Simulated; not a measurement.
**O_i (4-fold void) (0) in a 72-atom cell of SnO2 (P4_2/mnm)**

One charge state (0) of a self-interstitial in SnO2 (P4_2/mnm), run in a cell of 72 host atoms with 1 O put in.

Calculated with an electronic-structure code; plane-wave PAW DFT, r2SCAN; relaxation and single points of a defect supercell.

### 1. The structure

The cell holds 73 atoms: 24 Sn and 49 O. Cell: a = 9.516 Å, b = 9.516 Å, c = 9.602 Å, α = 90.0°, β = 90.0°, γ = 90.0°. It derives from SnO2 (space group P4_2/mnm). Nearest the centre at fractional (0.000, 0.250, 0.750): O73 at 0.00 Å, O17 at 1.90 Å, O15 at 1.90 Å, O54 at 1.90 Å, O52 at 1.90 Å, Sn32 at 2.51 Å, Sn14 at 2.51 Å, Sn49 at 2.51 Å.

Known beforehand: the electronic dielectric constant, (4.60, 4.60, 4.91), and the static one, (13.48, 13.48, 10.42), from a response run on this crystal (DFPT, PBEsol) at that run's own cell.

The cell's shortest repeat is 9.5 Å.

### 2. Geometry, r2SCAN

Each atom starts 0.05 Å or so off its site in a random direction: a symmetric start keeps its symmetry, and would miss off-centre moves and Jahn–Teller distortions. Forces are taken at one point at (¼, ¼, ¼).

q0.relax/input.yaml

```yaml
crystal:
  lattice:
    - [9.51550307, 0.0, 0.0]
    - [0.0, 9.51550307, 0.0]
    - [0.0, 0.0, 9.60204439]
  atoms:
    - { symbol: Sn, position: [0.25, 0.25, 0.16666667] }
    - { symbol: Sn, position: [0.0, 0.0, 0.0] }
    - { symbol: O, position: [0.09702862, 0.40297138, 0.16666667] }
    - { symbol: O, position: [0.40297138, 0.09702862, 0.16666667] }
    - { symbol: O, position: [0.15297138, 0.15297138, 0.0] }
    - { symbol: O, position: [0.34702862, 0.34702862, 0.0] }
    - { symbol: Sn, position: [0.25, 0.25, 0.5] }
    - { symbol: Sn, position: [0.0, 0.0, 0.33333333] }
    - { symbol: O, position: [0.09702862, 0.40297138, 0.5] }
    - { symbol: O, position: [0.40297138, 0.09702862, 0.5] }
    - { symbol: O, position: [0.15297138, 0.15297138, 0.33333333] }
    - { symbol: O, position: [0.34702862, 0.34702862, 0.33333333] }
    - { symbol: Sn, position: [0.25, 0.25, 0.83333333] }
    - { symbol: Sn, position: [0.0, 0.0, 0.66666667] }
    - { symbol: O, position: [0.09702862, 0.40297138, 0.83333333] }
    - { symbol: O, position: [0.40297138, 0.09702862, 0.83333333] }
    - { symbol: O, position: [0.15297138, 0.15297138, 0.66666667] }
    - { symbol: O, position: [0.34702862, 0.34702862, 0.66666667] }
    - { symbol: Sn, position: [0.25, 0.75, 0.16666667] }
    - { symbol: Sn, position: [0.0, 0.5, 0.0] }
    - { symbol: O, position: [0.09702862, 0.90297138, 0.16666667] }
    - { symbol: O, position: [0.40297138, 0.59702862, 0.16666667] }
    - { symbol: O, position: [0.15297138, 0.65297138, 0.0] }
    - { symbol: O, position: [0.34702862, 0.84702862, 0.0] }
    - { symbol: Sn, position: [0.25, 0.75, 0.5] }
    - { symbol: Sn, position: [0.0, 0.5, 0.33333333] }
    - { symbol: O, position: [0.09702862, 0.90297138, 0.5] }
    - { symbol: O, position: [0.40297138, 0.59702862, 0.5] }
    - { symbol: O, position: [0.15297138, 0.65297138, 0.33333333] }
    - { symbol: O, position: [0.34702862, 0.84702862, 0.33333333] }
    - { symbol: Sn, position: [0.25, 0.75, 0.83333333] }
    - { symbol: Sn, position: [0.0, 0.5, 0.66666667] }
    - { symbol: O, position: [0.09702862, 0.90297138, 0.83333333] }
    - { symbol: O, position: [0.40297138, 0.59702862, 0.83333333] }
    - { symbol: O, position: [0.15297138, 0.65297138, 0.66666667] }
    - { symbol: O, position: [0.34702862, 0.84702862, 0.66666667] }
    - { symbol: Sn, position: [0.75, 0.25, 0.16666667] }
    - { symbol: Sn, position: [0.5, 0.0, 0.0] }
    - { symbol: O, position: [0.59702862, 0.40297138, 0.16666667] }
    - { symbol: O, position: [0.90297138, 0.09702862, 0.16666667] }
    - { symbol: O, position: [0.65297138, 0.15297138, 0.0] }
    - { symbol: O, position: [0.84702862, 0.34702862, 0.0] }
    - { symbol: Sn, position: [0.75, 0.25, 0.5] }
    - { symbol: Sn, position: [0.5, 0.0, 0.33333333] }
    - { symbol: O, position: [0.59702862, 0.40297138, 0.5] }
    - { symbol: O, position: [0.90297138, 0.09702862, 0.5] }
    - { symbol: O, position: [0.65297138, 0.15297138, 0.33333333] }
    - { symbol: O, position: [0.84702862, 0.34702862, 0.33333333] }
    - { symbol: Sn, position: [0.75, 0.25, 0.83333333] }
    - { symbol: Sn, position: [0.5, 0.0, 0.66666667] }
    - { symbol: O, position: [0.59702862, 0.40297138, 0.83333333] }
    - { symbol: O, position: [0.90297138, 0.09702862, 0.83333333] }
    - { symbol: O, position: [0.65297138, 0.15297138, 0.66666667] }
    - { symbol: O, position: [0.84702862, 0.34702862, 0.66666667] }
    - { symbol: Sn, position: [0.75, 0.75, 0.16666667] }
    - { symbol: Sn, position: [0.5, 0.5, 0.0] }
    - { symbol: O, position: [0.59702862, 0.90297138, 0.16666667] }
    - { symbol: O, position: [0.90297138, 0.59702862, 0.16666667] }
    - { symbol: O, position: [0.65297138, 0.65297138, 0.0] }
    - { symbol: O, position: [0.84702862, 0.84702862, 0.0] }
    - { symbol: Sn, position: [0.75, 0.75, 0.5] }
    - { symbol: Sn, position: [0.5, 0.5, 0.33333333] }
    - { symbol: O, position: [0.59702862, 0.90297138, 0.5] }
    - { symbol: O, position: [0.90297138, 0.59702862, 0.5] }
    - { symbol: O, position: [0.65297138, 0.65297138, 0.33333333] }
    - { symbol: O, position: [0.84702862, 0.84702862, 0.33333333] }
    - { symbol: Sn, position: [0.75, 0.75, 0.83333333] }
    - { symbol: Sn, position: [0.5, 0.5, 0.66666667] }
    - { symbol: O, position: [0.59702862, 0.90297138, 0.83333333] }
    - { symbol: O, position: [0.90297138, 0.59702862, 0.83333333] }
    - { symbol: O, position: [0.65297138, 0.65297138, 0.66666667] }
    - { symbol: O, position: [0.84702862, 0.84702862, 0.66666667] }
    - { symbol: O, position: [0.0, 0.25, 0.75] }
  host:
    repeats: [2, 2, 3]
    atoms:
      - { symbol: Sn, position: [0.5, 0.5, 0.5] }
      - { symbol: Sn, position: [0.0, 0.0, 0.0] }
      - { symbol: O, position: [0.19405723, 0.80594277, 0.5] }
      - { symbol: O, position: [0.80594277, 0.19405723, 0.5] }
      - { symbol: O, position: [0.30594277, 0.30594277, 0.0] }
      - { symbol: O, position: [0.69405723, 0.69405723, 0.0] }
basis:
  ecutwfc: 500
  xc_grid: 2
hamiltonian:
  xc: r2scan
  pseudopotentials: { kind: paw, paw: { folder: soft_1 } }
kpoints:
  mp_grid: { grid: [1, 1, 1], shift: [0.25, 0.25, 0.25] }
scf:
  occupations: { method: fixed }
  max_iter: 80
output:
  forces: true
  charged_corrections:
    epsilon: [4.6, 4.6, 4.91]
    static_epsilon: [13.48, 13.48, 10.42]
    defect_position: [0.0, 0.25, 0.75]
relax:
  f_tol: 0.02
  max_steps: 80
  random_displacement: { amplitude: 0.05, seed: 4456 }
checkpoint:
  write: "../q0.relax.run"
  compress: false
  write_wavefunctions: true
  write_every: 100000
```

Launch:

```
$ dft run input.yaml --threads 4 --pin off --max-ram 15073MiB --backend cpu --events-out ev --progress --plain --runs-dir out
```

Numbers of over 12 decimals in the logs are rounded to 6 here.

What it wrote:

```text
[... repeated set-up lines and file paths are left out, and long positions are rounded to six places ...]
Engine: dft, aarch64-unknown-linux-gnu
Pseudopotentials: kind: paw
Pseudopotential: Sn, paw, valence charge 14, recommended cutoff 500 eV (meta_gga), soft_1/Sn.paw
Pseudopotential: O, paw, valence charge 6, recommended cutoff 500 eV (meta_gga), soft_1/O.paw
Functional definition: r2SCAN
  parameter k0 = 0.174
  parameter k1 = 0.065
  parameter a1 = 4.9479
  exchange = r2scan_x(k0 = k0, k1 = k1, a1 = a1)
  correlation = r2scan_c
Crystal: 73 atoms, lattice volume = 869.415 Å³
Basis set: ecut = 500 eV, 22119 PW (Γ), exchange–correlation on 144×144×144 points (8 copies of the dense FFT grid, shifted against one another)
Bands: 388, of which v1, the nominal top of the filled ones, is band 315 counted from 1 (314 counted from 0)
Symmetry: 1 space group operations
k-points: 1
Non-local potential: Sn, projectors of the file, l = 0: 2, l = 1: 2, l = 2: 2, l = 3: 1
Non-local potential: O, projectors of the file, l = 0: 2, l = 1: 2, l = 2: 1
PAW form: soft (Blöchl's): semilocal exchange-correlation on the pseudo side does not see the compensation charge
PAW frozen core: Sn, regenerated for the run's functional (the file was generated under x = pbe(κ = 0.804, μ = 0.219515), c = pbe(β = 0.066725))
PAW frozen core: O, regenerated for the run's functional (the file was generated under x = pbe(κ = 0.804, μ = 0.219515), c = pbe(β = 0.066725))
PAW one-centre angular grid: Sn, 590 points (default); XC on 160 Gauss nodes
PAW one-centre angular grid: O, 302 points (default); XC on 160 Gauss nodes
Initial density: superposition of atomic densities (chi_scale 0.1, normalization cell, long waves kept (reshape's long-wave potential 0.27 eV rms))
Initial wavefunctions: pseudopotential atomic-orbital guess
Functional: x = r2scan, c = r2scan; τ floored in thin density (d = 2e-4 eV/Å³)
SCF iter   1: F=—  HF=-172794.136738 eV  |F-HF|=—  |Δ(HF+E_count)|=         —  Δρ=9.41e-2  dr2=8.30e1  dr2_τ=7.01e0  ethr=3.10e-3  ⟨swp⟩=4.0  Hψ=1241  notcnv=0  defer=71
preconditioner: auto → Resta (q_TF=auto, 2.586 Å⁻¹)  ε∞=3.3  [insulator: Δε(μ)=0.247 eV  Ē_g=21.031 eV  n_scr=250 (ndim 8)  ℏωp=31.6 eV  f_vac=0.000  ε∞_Penn≈3.3]
SCF iter   2: F=—  HF=-172789.981579 eV  |F-HF|=—  |Δ(HF+E_count)|=    4.16e0  Δρ=7.69e-2  dr2=5.58e1  dr2_τ=5.18e0  ethr=3.10e-3  ⟨swp⟩=4.0  Hψ=745  notcnv=0  defer=71
SCF iter   3: F=—  HF=-172787.361454 eV  |F-HF|=—  |Δ(HF+E_count)|=    2.62e0  Δρ=4.53e-2  dr2=2.24e1  dr2_τ=1.68e0  ethr=3.10e-3  ⟨swp⟩=4.0  Hψ=625  notcnv=0  defer=69
SCF iter   4: F=—  HF=-172786.698054 eV  |F-HF|=—  |Δ(HF+E_count)|=   6.63e-1  Δρ=2.22e-2  dr2=3.11e0  dr2_τ=2.25e-1  ethr=3.10e-3  ⟨swp⟩=2.0  Hψ=424  notcnv=0  defer=71
SCF iter   5: F=—  HF=-172787.343772 eV  |F-HF|=—  |Δ(HF+E_count)|=   6.46e-1  Δρ=3.13e-2  dr2=5.57e0  dr2_τ=4.11e-1  ethr=4.94e-4  ⟨swp⟩=2.0  Hψ=569  notcnv=0  defer=71
SCF iter   6: F=—  HF=-172786.906613 eV  |F-HF|=—  |Δ(HF+E_count)|=   4.37e-1  Δρ=2.18e-2  dr2=2.35e0  dr2_τ=1.04e-1  ethr=4.94e-4  ⟨swp⟩=2.0  Hψ=469  notcnv=0  defer=71
SCF iter   7: F=—  HF=-172786.771582 eV  |F-HF|=—  |Δ(HF+E_count)|=   1.35e-1  Δρ=1.79e-2  dr2=1.47e0  dr2_τ=9.31e-2  ethr=3.72e-4  ⟨swp⟩=3.0  Hψ=570  notcnv=0  defer=71
SCF iter   8: F=—  HF=-172786.737258 eV  |F-HF|=—  |Δ(HF+E_count)|=   3.43e-2  Δρ=1.14e-2  dr2=5.61e-1  dr2_τ=1.97e-2  ethr=2.33e-4  ⟨swp⟩=2.0  Hψ=322  notcnv=0  defer=70
SCF iter   9: F=—  HF=-172786.726710 eV  |F-HF|=—  |Δ(HF+E_count)|=   1.05e-2  Δρ=1.42e-3  dr2=1.35e-2  dr2_τ=2.93e-3  ethr=8.91e-5  ⟨swp⟩=2.0  Hψ=322  notcnv=0  defer=68
SCF iter  10: F=—  HF=-172786.734685 eV  |F-HF|=—  |Δ(HF+E_count)|=   7.98e-3  Δρ=1.15e-2  dr2=5.94e-1  dr2_τ=3.01e-2  ethr=2.15e-6  ⟨swp⟩=2.0  Hψ=637  notcnv=0  defer=71
SCF iter  11: F=—  HF=-172786.726484 eV  |F-HF|=—  |Δ(HF+E_count)|=   8.20e-3  Δρ=1.94e-3  dr2=1.30e-2  dr2_τ=4.06e-3  ethr=2.15e-6  ⟨swp⟩=2.0  Hψ=517  notcnv=0  defer=71
SCF iter  12: F=—  HF=-172786.726623 eV  |F-HF|=—  |Δ(HF+E_count)|=   1.39e-4  Δρ=1.05e-3  dr2=4.80e-3  dr2_τ=1.89e-4  ethr=2.06e-6  ⟨swp⟩=2.0  Hψ=469  notcnv=0  defer=68
SCF iter  13: F=—  HF=-172786.727771 eV  |F-HF|=—  |Δ(HF+E_count)|=   1.15e-3  Δρ=4.98e-4  dr2=8.83e-4  dr2_τ=4.00e-5  ethr=7.62e-7  ⟨swp⟩=1.0  Hψ=388  notcnv=0  defer=68
SCF iter  14: F=—  HF=-172786.727781 eV  |F-HF|=—  |Δ(HF+E_count)|=   9.96e-6  Δρ=6.21e-4  dr2=1.77e-3  dr2_τ=9.33e-5  ethr=1.40e-7  ⟨swp⟩=2.0  Hψ=322  notcnv=0  defer=68
SCF iter  15: F=—  HF=-172786.727765 eV  |F-HF|=—  |Δ(HF+E_count)|=   1.57e-5  Δρ=3.70e-4  dr2=6.24e-4  dr2_τ=1.87e-5  ethr=1.40e-7  ⟨swp⟩=1.0  Hψ=320  notcnv=0  defer=68
SCF iter  16: F=—  HF=-172786.727761 eV  |F-HF|=—  |Δ(HF+E_count)|=   3.62e-6  Δρ=1.50e-4  dr2=9.83e-5  dr2_τ=9.89e-6  ethr=9.91e-8  ⟨swp⟩=1.0  Hψ=320  notcnv=0  defer=68
SCF iter  17: F=—  HF=-172786.727761 eV  |F-HF|=—  |Δ(HF+E_count)|=   4.29e-7  Δρ=9.08e-5  dr2=3.32e-5  dr2_τ=9.48e-7  ethr=1.56e-8  ⟨swp⟩=1.0  Hψ=320  notcnv=0  defer=68
SCF iter  18: F=-172786.727759 eV  HF=-172786.727761 eV  |F-HF|=1.35e-6  |Δ(HF+E_count)|=   2.88e-7  Δρ=2.41e-5  dr2=2.34e-6  dr2_τ=8.19e-8  ethr=1.59e-9  ⟨swp⟩=2.0  Hψ=836  notcnv=0
SCF 1 converged in 18 iterations: F = -172786.727759 eV  dr2 = 2.34e-6
  greatest PAW one-centre occupation: 0.995 electrons in one spin orbital (limit 2), on the Sn atom at site 49 (counted from 0), in its partial waves of l = 2
relax step   1: F+E_penalty+E_count = -172786.72775940 eV  Δ(F+E_penalty+E_count) = +0.000e0 eV  max|allowed force component| = 3.738e0 eV/Å  Δτ_max = 0.0000 Å  (18 SCF iters, dr2 threshold 1.00e-5 eV, accepted)
[... the SCF cycles and remarks between the steps are left out from here to the last step ...]
relax step   2: F+E_penalty+E_count = -172790.18681844 eV  Δ(F+E_penalty+E_count) = -3.459e0 eV  max|allowed force component| = 1.880e0 eV/Å  Δτ_max = 0.1949 Å  (21 SCF iters, dr2 threshold 1.00e-4 eV, accepted)
relax step   3: F+E_penalty+E_count = -172791.83888197 eV  Δ(F+E_penalty+E_count) = -1.652e0 eV  max|allowed force component| = 3.345e0 eV/Å  Δτ_max = 0.2000 Å  (7 SCF iters, dr2 threshold 1.00e-4 eV, accepted)
relax step   4: F+E_penalty+E_count = -172792.78980611 eV  Δ(F+E_penalty+E_count) = -9.509e-1 eV  max|allowed force component| = 2.647e0 eV/Å  Δτ_max = 0.1953 Å  (7 SCF iters, dr2 threshold 1.00e-4 eV, accepted)
relax step   5: F+E_penalty+E_count = -172793.29779042 eV  Δ(F+E_penalty+E_count) = -5.080e-1 eV  max|allowed force component| = 1.427e0 eV/Å  Δτ_max = 0.1936 Å  (6 SCF iters, dr2 threshold 1.00e-4 eV, accepted)
relax step   6: F+E_penalty+E_count = -172792.44756714 eV  Δ(F+E_penalty+E_count) = +8.502e-1 eV  max|allowed force component| = 4.879e0 eV/Å  Δτ_max = 0.1944 Å  (6 SCF iters, dr2 threshold 1.00e-4 eV, rejected (line search))
relax step   7: F+E_penalty+E_count = -172793.53300572 eV  Δ(F+E_penalty+E_count) = -2.352e-1 eV  max|allowed force component| = 7.502e-1 eV/Å  Δτ_max = 0.0937 Å  (9 SCF iters, accepted)
relax step   8: F+E_penalty+E_count = -172793.75555052 eV  Δ(F+E_penalty+E_count) = -2.225e-1 eV  max|allowed force component| = 7.451e-1 eV/Å  Δτ_max = 0.1000 Å  (6 SCF iters, dr2 threshold 1.00e-4 eV, accepted)
relax step   9: F+E_penalty+E_count = -172793.99059292 eV  Δ(F+E_penalty+E_count) = -2.350e-1 eV  max|allowed force component| = 4.184e-1 eV/Å  Δτ_max = 0.1500 Å  (6 SCF iters, dr2 threshold 1.00e-4 eV, accepted)
relax step  10: F+E_penalty+E_count = -172794.19530466 eV  Δ(F+E_penalty+E_count) = -2.047e-1 eV  max|allowed force component| = 1.204e-1 eV/Å  Δτ_max = 0.2000 Å  (6 SCF iters, dr2 threshold 5.52e-5 eV, accepted)
relax step  11: F+E_penalty+E_count = -172794.21167482 eV  Δ(F+E_penalty+E_count) = -1.637e-2 eV  max|allowed force component| = 3.790e-2 eV/Å  Δτ_max = 0.0687 Å  (7 SCF iters, dr2 threshold 1.20e-6 eV, accepted)
relax step  12: F+E_penalty+E_count = -172794.21164850 eV  Δ(F+E_penalty+E_count) = +2.632e-5 eV  max|allowed force component| = 2.892e-2 eV/Å  Δτ_max = 0.0044 Å  (7 SCF iters, rejected (line search))
relax step  13: F+E_penalty+E_count = -172794.21167511 eV  Δ(F+E_penalty+E_count) = -2.916e-7 eV  max|allowed force component| = 3.805e-2 eV/Å  Δτ_max = 0.0000 Å  (7 SCF iters, accepted)
relax step  14: F+E_penalty+E_count = -172794.21164820 eV  Δ(F+E_penalty+E_count) = +2.691e-5 eV  max|allowed force component| = 2.887e-2 eV/Å  Δτ_max = 0.0044 Å  (7 SCF iters, rejected (line search))
relax step  15: F+E_penalty+E_count = -172794.21192620 eV  Δ(F+E_penalty+E_count) = -2.511e-4 eV  max|allowed force component| = 2.908e-2 eV/Å  Δτ_max = 0.0022 Å  (7 SCF iters, accepted)
relax step  16: F+E_penalty+E_count = -172794.21218140 eV  Δ(F+E_penalty+E_count) = -2.552e-4 eV  max|allowed force component| = 6.695e-3 eV/Å  Δτ_max = 0.0059 Å  (5 SCF iters, dr2 threshold 4.94e-7 eV, accepted)
iter 1 solved again at ethr=3.95e-11 eV; its pass at ethr=3.10e-3 eV (dr2=2.49e-7 eV) is discarded
SCF iter   1: F=—  HF=-172794.212181 eV  |F-HF|=—  |Δ(HF+E_count)|=         —  Δρ=6.13e-6  dr2=2.48e-7  dr2_τ=2.85e-8  ethr=3.95e-11  ⟨swp⟩=1.0  Hψ=967  notcnv=0  defer=69
SCF iter   2: F=-172794.212181 eV  HF=-172794.212181 eV  |F-HF|=2.88e-8  |Δ(HF+E_count)|=   1.22e-8  Δρ=2.90e-6  dr2=5.98e-8  dr2_τ=5.64e-9  ethr=1.59e-11  ⟨swp⟩=3.0  Hψ=1225  notcnv=0
SCF 17 converged in 2 iterations: F = -172794.212181 eV  dr2 = 5.98e-8
relax step  17: F+E_penalty+E_count = -172794.21218147 eV  Δ(F+E_penalty+E_count) = -7.229e-8 eV  max|allowed force component| = 6.601e-3 eV/Å  Δτ_max = 0.0000 Å  (2 SCF iters, accepted)
NSCF: frozen V_eff on 1 k-points
the band table was solved once a step of the walk had ended and its energy, with any forces and stress, was formed, with the checks that follow a solve (1663 applications of the Hamiltonian). They found nothing against the state; [...]
iter 1 solved again at ethr=9.49e-12 eV; its pass at ethr=3.10e-3 eV (dr2=5.98e-8 eV) is discarded
SCF iter   1: F=—  HF=-172794.212181 eV  |F-HF|=—  |Δ(HF+E_count)|=         —  Δρ=2.90e-6  dr2=5.98e-8  dr2_τ=5.65e-9  ethr=9.49e-12  ⟨swp⟩=1.0  Hψ=1080  notcnv=0
SCF iter   2: F=-172794.212181 eV  HF=-172794.212181 eV  |F-HF|=1.41e-8  |Δ(HF+E_count)|=   2.16e-8  Δρ=1.83e-6  dr2=2.37e-8  dr2_τ=1.31e-9  ethr=9.49e-12  ⟨swp⟩=3.0  Hψ=1020  notcnv=0
SCF 18 converged in 2 iterations: F = -172794.212181 eV  dr2 = 2.37e-8
NSCF: frozen V_eff on 1 k-points
the band table was solved once a step of the walk had ended and its energy, with any forces and stress, was formed, with the checks that follow a solve (1232 applications of the Hamiltonian). They found nothing against the state; [...]
SCF converged after 2 iterations
Free energy (F): -172794.212181 eV
Harris-Foulkes:  -172794.212181 eV  (|F-HF|=1.41e-8)
Internal energy: -172794.212181 eV  (E = F + TS)
E sigma→0 (E₀):  -172794.212181 eV
Fermi energy:    9.016541 eV
--- Per-component energies (eV) ---
  E_band       = -1874.095736
  E_kinetic    = 12433.072473
  E_local      = -38298.564332  (includes V_loc(G=0)·N_el)
  E_nonlocal   = 6028.597881
  E_hartree    = 17466.420031
  E_xc         = -6227.047847
  E_vxc        = -7014.351405  (∫ρ·V_xc dr)
  E_paw        = -113687.944886  (= ΣΔE_a)
  E_vpaw       = -10395.291073  (= ΣTr[D̂ρ^β])
  E_aug_tail   = 0.015293  (compensation charges beyond the density's cutoff)
  E_vtau       = 439.585312  (kinetic-family band-sum trace: ∫τ·v_τ [+ j·A + Jᵃ·Aᵃ] dr)
  E_ewald      = -50524.843388
  E_core_change = 16.082594  (= ΣΔE_core)
  E_smearing   = -0.000000  (= −TS)
  E_closure    = -0.000000  (closes the sum)
  Σ components = -172794.212181   (vs F -172794.212181, Δ=0.00e0)
--- Forces (eV/Å), atoms counted from 1 ---
  atom   1  Sn     0.00100249     0.00085907     0.00039291
  atom   2  Sn    -0.00078280    -0.00107877     0.00128277
  [... 10 atoms left out ...]
  atom  13  Sn    -0.00218470    -0.00024023    -0.00150084
  atom  14  Sn    -0.00153381    -0.00105941    -0.00100500
  atom  15  O      0.00081315     0.00378260     0.00221255
  [... 1 atom left out ...]
  atom  17  O     -0.00298735     0.00269098     0.00394012
  [... 14 atoms left out ...]
  atom  32  Sn    -0.00108353     0.00056260     0.00010539
  [... 9 atoms left out ...]
  atom  42  O      0.00089084    -0.00054077    -0.00065575
  [... 6 atoms left out ...]
  atom  49  Sn    -0.00139238     0.00045000     0.00143661
  [... 2 atoms left out ...]
  atom  52  O      0.00065556     0.00082166     0.00125801
  [... 1 atom left out ...]
  atom  54  O     -0.00044529    -0.00104802     0.00085382
  [... 18 atoms left out ...]
  atom  73  O      0.00234675    -0.00660130    -0.00353006
  max |Σ_I F_I| component: 2.79e-3 eV/Å
--- Band table (eV) ---
  k-point 0: bands = ["-13.8916", "-12.6447", "-12.6036", "-12.5886", [... 380 left out ...] "20.9591", "20.9816", "21.0647", "21.1136"]
--- Relaxed structure (17 steps of the walk, 14 accepted, 0 SCFs on fresh bases) ---
  F+E_penalty+E_count = -172794.21218147 eV   max|allowed force component| = 6.601e-3 eV/Å
  atoms:
    - { symbol: Sn, position: [0.245690, 0.249382, 0.167879] }
    - { symbol: Sn, position: [-0.002617, 0.002066, 0.000657] }
    [... 10 atoms left out ...]
    - { symbol: Sn, position: [0.253636, 0.261609, 0.843343] }
    - { symbol: Sn, position: [-0.009680, -0.005977, 0.667897] }
    - { symbol: O, position: [0.101803, 0.417707, 0.841568] }
    [... 1 atom left out ...]
    - { symbol: O, position: [0.187988, 0.102865, 0.621594] }
    [... 14 atoms left out ...]
    - { symbol: Sn, position: [-0.000838, 0.499701, 0.670384] }
    [... 9 atoms left out ...]
    - { symbol: O, position: [0.846641, 0.347674, 4.471769962625022e-5] }
    [... 6 atoms left out ...]
    - { symbol: Sn, position: [0.746466, 0.249784, 0.835295] }
    [... 2 atoms left out ...]
    - { symbol: O, position: [0.884935, 0.084795, 0.837546] }
    [... 1 atom left out ...]
    - { symbol: O, position: [0.843960, 0.348984, 0.669856] }
    [... 18 atoms left out ...]
    - { symbol: O, position: [0.099174, 0.191186, 0.714207] }
```

Run time: 8 min. Hardware: 4 threads of Arm Neoverse V2, shared host; peak memory 2.7 GiB; 31 min of CPU time.

Step by step:

```csv
step,energy less that of the first step (eV),largest force component (eV/Å)
1,0.0000,3.7383
2,-3.4591,1.8801
3,-5.1111,3.3454
4,-6.0620,2.6470
5,-6.5700,1.4273
6,-5.7198,4.8788
7,-6.8052,0.7502
8,-7.0278,0.7451
9,-7.2628,0.4184
10,-7.4675,0.1204
11,-7.4839,0.0379
12,-7.4839,0.0289
13,-7.4839,0.0380
14,-7.4839,0.0289
15,-7.4842,0.0291
16,-7.4844,0.0067
17,-7.4844,0.0066
```

Relaxation steps 6, 12, 14 were tried and not accepted.

The atoms that moved most (Å, from the sites as typed, ahead of the random displacement, the mean shift of all atoms taken out):

| atom | dx | dy | dz | length |
| --- | --- | --- | --- | --- |
| O73 | 0.946 | -0.560 | -0.345 | 1.152 |
| O17 | 0.335 | -0.478 | -0.434 | 0.727 |
| O52 | -0.170 | -0.117 | 0.040 | 0.210 |
| O27 | -0.151 | -0.138 | -0.017 | 0.206 |
| O15 | 0.047 | 0.139 | 0.078 | 0.167 |
| Sn13 | 0.036 | 0.110 | 0.095 | 0.150 |
| O10 | 0.108 | 0.081 | -0.057 | 0.146 |
| Sn7 | 0.077 | 0.069 | -0.074 | 0.127 |

The largest force component ends at 0.0066 eV/Å, within the tolerance of 0.02 eV/Å. The energy fell by 7.48 eV, counted from the randomly displaced start.

Neighbours of O73 at the end:

```csv
atom,distance (Å)
O17,1.487
Sn13,2.036
Sn14,2.189
O15,2.478
O52,2.566
Sn7,2.686
O18,2.787
O5,2.831
O9,2.857
O54,2.887
```

Among the atoms that came to bonding distance: O17–O73 1.49 Å (from 1.90).

(Continued in part 2 of 2.)

[Logs are printed without paths, hosts, clocks, repeated set-up lines and the standing remarks that a program may print on its own settings, such as how far it seeks lower states.]

[Hosts, paths, dates, database ids (printed as entryN), source tags and the programs' standing remarks are cut or masked in the printed files.]

[A defect's name tells the site on which it was built; relaxed atoms can leave that site.]

[For some hosts the program warned that the k-mesh of the response run may be too coarse for force constants and the static dielectric constant; such warnings are not shown here.]
